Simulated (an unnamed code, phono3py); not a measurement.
Records of electronic-structure calculations.

## Heat carried by phonons in NaF (Villiaumite, Fm-3m)

Symmetry: Fm-3m, No. 225, cubic system. Conventional cell: a = 4.629 Å, b = 4.629 Å, c = 4.629 Å, α = 90.00°, β = 90.00°, γ = 90.00°. Nearest to Na lie 6 F at 2.31 Å. F has 6 Na at 2.31 Å nearest. Farther neighbours and most contacts between anions are not listed.

| Quantity | Value |
| --- | --- |
| method | DFT PBEsol, scalar-relativistic, plane waves, PAW |
| program | unnamed code |
| settings of one run | cutoff 420 eV, 6×6×6 k-mesh, fixed occupations, third order supercell 3×3×3, pair cutoff 3.423 Å, distances inside cutoff 2, atoms in the supercell 54, q-mesh of the transport sums 23×23×23, isotopes natural, dipole term asked on, 6×6×6 q-mesh |
| cost | 5 runs, 8.1 min in all on 16 threads of Arm Neoverse N1, shared host (the runs of this entry) |
| notes | The program’s warnings: rigid motions undeclared. The first rung (16 atoms, cutoff 2.46 Å) gave 106 W/(m K) by relaxation time for 0.11 times the cost of the last; short cutoffs miss scattering channels and can err either way, and the meshes changed too. A measured thermal conductivity near room temperature is 18.4 W/m/K (arXiv:1611.05714); the calculated 29.5 W/m/K differs by +60 %. Four-phonon, defect and boundary scattering, which are left out, would lower the calculated value; thermal expansion is left out too. The conductivities include the coherence part between close branches; the shares for grains, isotopes, branches and paths are of the relaxation-time populations alone. Cubic couplings among atoms farther apart than the pair cutoff are dropped, and neither the cutoff nor the q-mesh was shown to be converged here. |
| highest frequency | 400.5 cm⁻¹ |
| Debye temperature from the second moment | 422 K |
| κ at 300 K (relaxation time) | 23.29 W/m/K |
| mean free path at half of κ | 18.6 nm |
| share of κ above the three lowest branches | 0.147 |

The lattice of NaF (Villiaumite) conducts 23.3 W/(m K) at 300 K by PBEsol (mean over directions, relaxation-time solution). The full solution on the same constants gives 29.46. Above 300 K the relaxation-time κ falls as T^-0.97, near the 1/T law of three-phonon scattering.

[Hosts, paths, dates, database ids (printed as entryN), source tags and the programs' standing remarks are cut or masked in the printed files.]

[A step with changed settings may run another functional than the one named; its input shows which.]
